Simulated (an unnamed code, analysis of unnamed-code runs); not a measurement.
# GaP (F-43m): Ca_Ga, q = 0, part 2 of 2

Wanted: the geometry of Ca_Ga at charge 0 in GaP (F-43m), and the states that it brings. We take a cell of 64 host atoms with 1 Ga taken out and 1 Ca put in.

unnamed code; plane-wave PAW DFT, PBE; relaxation and single points of a defect supercell.

So far: The starting structure; Relaxation, PBE.

**3. Levels and charges at this geometry**

Level of this step: plane-wave PAW DFT, PBE; single point of a neutral defect supercell on the structure relaxed with PBE (unnamed code).

The relaxed structure is kept and the sampling changed to a 2×2×2 shifted mesh. This run also reports how far each state near the gap is spread, and the spin density at the nuclei.

The sampling is now a 2×2×2 shifted mesh.

File q0_M1.point/input.yaml:

```yaml
crystal:
  checkpoint: "../q0_M1.relax_smeared.run"
  host: checkpoint
basis:
  ecutwfc: 420
  xc_grid: 2
hamiltonian:
  xc: pbe
kpoints:
  mp_grid: { grid: [2, 2, 2], shift: [0.5, 0.5, 0.5] }
magnetization:
  spin_polarized: true
  initial_magnetization: 1
  spin_locking: { lock_magnetization: hard }
scf:
  occupations: { method: fermi_dirac, width: 0.01 }
  max_iter: 60
output:
  forces: true
  eigenvalues: true
  charged_corrections:
    epsilon: 10.63
    static_epsilon: 12.86
    defect_position: [0.5, 0.5, 0.5]
  eigenstates: { localisation: true }
  populations: true
  efg: {}
  band_densities: [{ bands: [v1, v1] }, { bands: [c1, c1] }]
  write_density: true
  write_potential: true
  volumetric_format: npy
  elf: true
checkpoint:
  read: "../q0_M1.relax_smeared.run"
  write: "../q0_M1.point.run"
  compress: false
  write_wavefunctions: false
  write_every: 100000
```

Launch:

```
dft run input.yaml --threads 4 --pin off --max-ram 14131MiB --backend cpu --events-out ev --progress --plain --runs-dir out
```

Numbers of over 12 decimals in the logs are rounded to 6 here.

The program printed:

```text
[...]
crystal.checkpoint: the structure is that of <dir>, a `relax` run, at its step 8: its result, under pbe at a charge of 0 e; 64 atoms read, 0 with a starting moment; crystal.structure_sha256 for this input is
[...]
Crystal: 64 atoms, lattice volume = 1335.349 Å³
Basis set: ecut = 420 eV, 26001 PW (Γ), exchange–correlation on 150×150×150 points (8 copies of the dense FFT grid, shifted against one another)
Bands: 351, of which v1, the nominal top of the filled ones, is band 287 counted from 1 (286 counted from 0)
Symmetry: 1 space group operations
[...]
k-points: 4 of 8 (time reversal used)
[...]
Starting moments: Σ|m| = 1 μB on 64 of 64 sites; this step starts from the density that it was given
[...]
SCF iter  10: F=-143298.524700 eV  HF=-143298.524700 eV  |F-HF|=1.69e-9  |Δ(HF+E_count)|=   2.55e-8  Δρ=2.68e-7 (↑2.63e-7 ↓2.68e-7)  dr2=5.47e-9  dr2_m=1.70e-10  M=1.000 μB ∫|m|=1.062 μB  ethr=4.29e-12  ⟨swp⟩=8.0  Hψ=14870  notcnv=0
SCF 1 converged in 10 iterations: F = -143298.524700 eV  dr2 = 5.47e-9
[...]
SCF converged after 10 iterations
Stability checked in part: among states of this total moment the steps that led to this state did not find it unstable. No probe was made; neither looks for a lower state of another moment (fixed_total_moment; see scf.lower_state_search)
Magnetization: 1.0000 μB (287.0000 up, 286.0000 down)
Absolute magnetization: 1.0630 μB (∫|ρ↑−ρ↓|, with the PAW one-centre terms)
[...]
Per-site moments (μB) at R_I (Å): [(0.000442222, 0.983010), (0.000311754, 0.981567), (0.000482461, 0.981750), [... 61 left out ...]
Free energy (F): -143298.524700 eV
[...]
Internal energy: -143298.518739 eV  (E = F + TS)
E sigma→0 (E₀):  -143298.521719 eV
Entropy (-TS):   -0.005961 eV (-0.093 meV/atom)
Fermi energy:    6.650960 (↑ 7.537103, ↓ 6.650960) eV
[...]
--- Forces (eV/Å), atoms counted from 1 ---
  atom   1  Ga     0.02283178     0.02160959     0.02150120
  atom   2  Ga     0.01923777     0.03560635     0.02067561
  [... 5 atoms left out ...]
  atom   8  P     -0.02547860    -0.02705205    -0.04227713
  [... 22 atoms left out ...]
  atom  31  P     -0.02607220    -0.04086334    -0.02326160
  [... 2 atoms left out ...]
  atom  34  Ga     0.08140239     0.01073728     0.03530876
  [... 11 atoms left out ...]
  atom  46  P     -0.03208588    -0.02835642    -0.03002456
  [... 3 atoms left out ...]
  atom  50  Ga    -0.01754768     0.01648876     0.01846756
  atom  51  Ga     0.03455629     0.01208062     0.08012189
  [... 1 atom left out ...]
  atom  53  P     -0.04391954    -0.02901783    -0.02306095
  [... 3 atoms left out ...]
  atom  57  Ca     0.03874466     0.03884259     0.03691491
  atom  58  Ga     0.08901270     0.03830766     0.00932399
  [... 1 atom left out ...]
  atom  60  Ga     0.03887237     0.07513370     0.00736101
  [... 4 atoms left out ...]
  max |Σ_I F_I| component: 2.81e-5 eV/Å
--- PAW observables at the nuclei: V_zz in 10²¹ V/m², potentials from the cell's mean, atoms counted from 1 ---
  [... 14 lines on atoms farther from the defect left out ...]
  atom   8  P  V_zz =    -7.799387   η = 0.0047   by run symmetry: allowed
            electrostatic potential = -1494.978016 V   contact ρ = 16018.914361 e/Å³   contact ρ_s (e/Å³): all electrons +0.016782, valence +0.003501
  [... 44 lines on atoms farther from the defect left out ...]
  atom  31  P  V_zz =    -7.546040   η = 0.0057   by run symmetry: allowed
[...]
atom  34  Ga V_zz =    +2.113811   η = 0.7679   by run symmetry: allowed
[...]
atom  46  P  V_zz =    -4.841297   η = 0.0023   by run symmetry: allowed
[...]
atom  50  Ga V_zz =    -1.458967   η = 0.7658   by run symmetry: allowed
[...]
atom  51  Ga V_zz =    +2.114655   η = 0.7665   by run symmetry: allowed
[...]
atom  53  P  V_zz =    -7.807375   η = 0.0042   by run symmetry: allowed
[...]
atom  57  Ca V_zz =    +0.027704   η = 0.8617   by run symmetry: allowed
[...]
atom  58  Ga V_zz =    +2.062716   η = 0.7660   by run symmetry: allowed
[...]
atom  60  Ga V_zz =    +2.161924   η = 0.7719   by run symmetry: allowed
[...]
--- Band table (eV; the first three rows and the last of 8) ---
[...]
[... further k-points left out ...]
--- Löwdin populations: 64 sites ---
  site symbol       q [e]    m [muB]
     0     Ga     12.9452    -0.0014
     1     Ga     12.9414    -0.0011
  [... 5 atoms left out ...]
     7      P      5.3438     0.0575
  [... 22 atoms left out ...]
    30      P      5.3395     0.0724
  [... 2 atoms left out ...]
    33     Ga     12.9616     0.0001
  [... 11 atoms left out ...]
    45      P      5.2903     0.2229
  [... 3 atoms left out ...]
    49     Ga     12.9549     0.0011
    50     Ga     12.9616     0.0001
  [... 1 atom left out ...]
    52      P      5.3440     0.0568
  [... 3 atoms left out ...]
    56     Ca      8.3722     0.0011
    57     Ga     12.9634    -0.0003
  [... 1 atom left out ...]
    59     Ga     12.9626    -0.0001
  [... 4 atoms left out ...]
  spilling = 0.003187 (of n_electrons = 573.000000)
--- Band densities, each state counted as filled ---
  window                                       electrons  max residual (eV)  cut levels
  bands: [v1, v1]                    1.000000 + 1.000000             9.0e-6           1
  bands: [c1, c1]                    1.000000 + 1.000000             1.3e-4           0
```

Elapsed: 8.1 min, on 4 threads of Arm Neoverse V1, shared host; peak memory 8.4 GiB; 30 min of CPU time.

The column dr2 measures how far the density is from self-consistency, as an energy; F and HF (Harris–Foulkes) agree once it is small.

Under PBE at a 2×2×2 shifted mesh the largest force component on this structure is 0.09 eV/Å.

From eigenstates.tsv, first k-point; energies on the run's zero. The participation number counts the atoms that a state is spread over, of 64; bands count from 0.

| spin | band | energy (eV) | occupation | participation | largest share on | share |
| --- | --- | --- | --- | --- | --- | --- |
| down | 280 | 5.968 | 1.00 | 38.5 | P22 | 0.06 |
| down | 281 | 6.065 | 1.00 | 45.5 | P55 | 0.03 |
| down | 282 | 6.184 | 1.00 | 4.9 | P8 | 0.43 |
| down | 283 | 6.294 | 1.00 | 32.6 | P53 | 0.08 |
| down | 284 | 6.351 | 1.00 | 32.8 | P46 | 0.11 |
| down | 285 | 6.633 | 0.85 | 21.3 | P53 | 0.13 |
| down | 286 | 6.725 | 0.00 | 15.3 | P46 | 0.21 |
| down | 287 | 8.476 | 0.00 | 56.8 | Ga1 | 0.03 |
| down | 288 | 8.648 | 0.00 | 60.7 | Ga3 | 0.03 |
| down | 289 | 8.671 | 0.00 | 61.5 | Ga4 | 0.02 |
| down | 290 | 8.734 | 0.00 | 53.7 | Ga59 | 0.04 |
| up | 281 | 6.045 | 1.00 | 45.6 | P56 | 0.03 |
| up | 282 | 6.132 | 1.00 | 5.1 | P8 | 0.42 |
| up | 283 | 6.264 | 1.00 | 30.2 | P53 | 0.10 |
| up | 284 | 6.276 | 1.00 | 28.2 | P46 | 0.13 |
| up | 285 | 6.594 | 1.00 | 25.1 | P53 | 0.11 |
| up | 286 | 6.613 | 1.00 | 28.5 | P46 | 0.12 |
| up | 287 | 8.469 | 0.00 | 56.9 | Ga1 | 0.03 |
| up | 288 | 8.639 | 0.00 | 60.5 | Ga3 | 0.03 |
| up | 289 | 8.663 | 0.00 | 61.6 | Ga4 | 0.02 |
| up | 290 | 8.725 | 0.00 | 53.9 | Ga59 | 0.04 |
| up | 291 | 8.999 | 0.00 | 57.6 | Ga1 | 0.03 |

Valence electrons by atom (Löwdin), nearest atoms first, with the excess over far atoms of the same element, which can also hold differences between inequivalent host sites (the log counts sites from 0):

| atom | distance from the centre (Å) | electrons | excess |
| --- | --- | --- | --- |
| Ca57 | 0.14 | 8.372 | - |
| P53 | 2.61 | 5.344 | 0.351 |
| P8 | 2.62 | 5.344 | 0.351 |
| P31 | 2.63 | 5.339 | 0.347 |
| P46 | 2.83 | 5.290 | 0.298 |
| Ga60 | 3.93 | 12.963 | 0.016 |
| Ga51 | 3.93 | 12.962 | 0.015 |
| Ga58 | 3.93 | 12.963 | 0.017 |

The largest moments in the atoms' spheres: P46 0.10, P31 0.03, Ca57 0.03, P47 0.03, P48 0.03, P45 0.03 μB.

Isotropic hyperfine couplings from the contact spin densities (Fermi contact term with core polarisation, no dipolar part), the largest:

| atom | isotope | distance from the centre (Å) | contact spin density (e/Å³) | A (MHz) |
| --- | --- | --- | --- | --- |
| P46 | 31P | 2.83 | 0.144 | 38.7 |
| Ga59 | 69Ga | 3.96 | -0.165 | -26.3 |
| Ga42 | 69Ga | 3.96 | -0.165 | -26.3 |
| Ga44 | 69Ga | 3.96 | -0.165 | -26.2 |
| Ga28 | 69Ga | 3.94 | -0.0910 | -14.5 |
| Ga17 | 69Ga | 7.78 | -0.0892 | -14.2 |
| Ga33 | 69Ga | 7.78 | -0.0892 | -14.2 |
| Ga9 | 69Ga | 7.78 | -0.0891 | -14.2 |
| Ga19 | 69Ga | 3.94 | -0.0820 | -13.1 |
| Ga50 | 69Ga | 3.93 | -0.0816 | -13.0 |

Spin density in the ac plane at fractional y = 0.500, through the centre, with atoms of Ga and Ca within 0.45 Å of it.

Values in units of 1e-2 e/Å³, 13 rows by 16 columns, each cell a mean:
```
0.1 0.0 0.0 0.0 0.0 0.0 0.0 0.0 0.0 0.0 0.0 0.0 0.0 0.0 0.0 0.1
0.0 0.0 0.1 0.0 0.0 0.1 0.0 0.0 0.0 0.0 0.0 0.0 0.1 0.2 0.1 0.0
0.0 0.0 0.1 0.0 0.0 0.0 0.0 0.0 0.0 0.0 0.0 0.0 0.2 0.2 0.1 0.0
0.0 0.0 0.0 0.1 0.1 0.0 0.0 0.0 0.0 0.0 0.0 0.0 0.2 0.0 0.0 0.0
0.0 0.0 0.0 0.0 0.0 0.1 0.2 0.1 0.1 0.3 0.2 0.0 0.0 0.0 0.0 0.0
0.0 0.0 0.0 0.0 0.0 0.1 0.2 0.3 0.3 0.3 0.2 0.0 0.0 0.0 0.0 0.0
0.1 0.0 0.0 0.0 0.0 0.0 0.0 1.1 0.8 0.2 0.0 0.0 0.0 0.0 0.0 0.0
0.0 0.0 0.0 0.0 0.0 0.0 0.1 0.2 0.1 0.2 0.1 0.0 0.0 0.0 0.0 0.0
0.0 0.0 0.0 0.0 0.0 0.0 0.0 0.0 0.0 0.1 0.1 0.0 0.0 0.1 0.0 0.0
0.0 0.0 0.0 0.1 0.1 0.0 0.0 0.0 0.0 0.0 0.0 0.0 0.1 0.0 0.0 0.0
0.0 0.0 0.1 0.1 0.0 0.0 0.0 0.0 0.0 0.0 0.0 0.0 0.0 0.1 0.0 0.0
0.1 0.1 0.0 0.0 0.0 0.0 0.0 0.0 0.0 0.0 0.0 0.0 0.0 0.0 0.0 0.0
0.2 0.1 0.0 0.0 0.0 0.0 0.0 0.0 0.0 0.0 0.0 0.0 0.0 0.0 0.0 0.1
```
Columns run along a (11.0 Å), rows up along c (11.0 Å). Atoms in or near the plane, at fractional coordinates: Ga at (0.00, 0.00), Ga at (0.25, 0.25), Ga at (0.00, 0.50), Ga at (0.25, 0.75), Ga at (0.50, 0.00), Ga at (0.75, 0.25), Ca at (0.51, 0.51), Ga at (0.75, 0.75).

Valence density in the ac plane at fractional y = 0.500, through the centre, with atoms of Ga and Ca within 0.45 Å of it. It is the smooth field of the valence electrons, not physical close to the nuclei.

Ten steps, logarithmic in the rise over the least value, from '0' (0 e/Å³) to '9' (34 e/Å³), each cell a mean:
```
8521000000001258731000000000137
2210000000000122211000000000112
0000000000000000000000000000000
0000011111000000000001111100000
0000013542100000000011454210000
0000026994100000000012798310000
0000014773100000000002576210000
0000011221100000000001122110000
0000000000000000000000000000000
1110000000000012210000000000011
5310000000000135531000000000124
9621000000000256652000000000148
8521000000000145541000000000137
2210000000000012210000000000112
0000000000000000000000000000000
0000001111000000000000111100000
0000012442100000000001343110000
0000015994100000000012797310000
0000015884100000000012687210000
0000012221100000000011232110000
0000000000000000000000000000000
1110000000000111110000000000011
5310000000000135421000000000124
9621000000001269841000000000148
```
Columns run along a (11.0 Å), rows up along c (11.0 Å). Atoms in or near the plane, at fractional coordinates: Ga at (0.00, 0.00), Ga at (0.25, 0.25), Ga at (0.00, 0.50), Ga at (0.25, 0.75), Ga at (0.50, 0.00), Ga at (0.75, 0.25), Ca at (0.51, 0.51), Ga at (0.75, 0.75).

Electrostatic potential energy in the ac plane at fractional y = 0.500, through the centre, with atoms of Ga and Ca within 0.45 Å of it. With pseudopotentials it is smooth inside the atoms' cores, unlike the true potential.

Ten even steps from '0' (-16 eV) to '9' (11 eV), each cell a mean:
```
0037999999997300015899999998610
2468999999998632257999999999853
8889999999999887889999999999988
9999987567899999999988655789999
9999851002689999999984100379999
9999830000489999999971000058999
9999840000589999999973000168999
9999874225899999999987423689999
9999988888999988889999888899999
6788999999998754457899999999876
0158999999998500015899999998730
0027999999997300003789999998500
0037999999997400004799999998510
2368999999998753357899999999752
7889999999999988889999999999888
9999987667899999999998767889999
9999862002689999999984101479999
9999830000489999999971000168999
9999840000589999999972000168999
9999874224789999999986212589999
9999988778899999999998878899999
5788999999998876678999999999876
0158999999998510037899999998730
0027999999997200005899999998500
```
Columns run along a (11.0 Å; values clipped at the 3rd and 97th percentile), rows up along c (11.0 Å). Atoms in or near the plane, at fractional coordinates: Ga at (0.00, 0.00), Ga at (0.25, 0.25), Ga at (0.00, 0.50), Ga at (0.25, 0.75), Ga at (0.50, 0.00), Ga at (0.75, 0.25), Ca at (0.51, 0.51), Ga at (0.75, 0.75).

From the caveats of place-levels on the PBE run of this state at a 2×2×2 shifted mesh, each cut to its opening words:

- charge 0 (1 μB): its displacements don't fall off away from the defect: farther atoms stand 0.011 Å off the host's places

**4. Results**

```
charge                                                                 : 0
total moment                                                           : 1.00 μB, locked in the input
energy gained in the first finished relaxation of this state as set up : 2.46 eV, from the randomly displaced start
largest displacement from the ideal sites                              : 0.45 Å
neighbours of Ca57                                                     : P 2.67, P 2.67, P 2.67, P 2.69, Ga 3.84, Ga 3.84, Ga 3.86 Å
move of Ca57 off its site                                              : 0.14 Å
states at the filling edge                                             : filled in part
```

**Reading.** At charge 0 the cell relaxes by 2.46 eV from its start (a figure that depends in part on that start) in its first finished relaxation; after the last one (PBE) atoms stand up to 0.45 Å from the ideal sites. place-levels (PBE) holds charge 0 at 1 μB, and puts (0/−1) at 0.07 eV above the valence top, with a gap of 1.58 eV. The energy fell by 2.458 eV from the randomly displaced start; against the sites as typed, P46 ends farthest off, by 0.45 Å, once the mean shift is taken out. Under PBE at a 2×2×2 shifted mesh, some levels at the filling edge are filled in part, under a smearing of 0.01 eV. Under PBE the spin or a carrier reads as spread out; as far as it is, those hyperfine couplings shrink as the cell grows and aren't those of a centre alone. Limits: PBE makes the gap too small and tends to spread out bound carriers.

[Logs are printed without paths, hosts, clocks, repeated set-up lines and the standing remarks that a program may print on its own settings, such as how far it seeks lower states.]

[Hosts, paths, dates, database ids (printed as entryN), source tags and the programs' standing remarks are cut or masked in the printed files.]

[A defect's name tells the site on which it was built; relaxed atoms can leave that site.]

[For some hosts the program warned that the k-mesh of the response run may be too coarse for force constants and the static dielectric constant; such warnings are not shown here.]
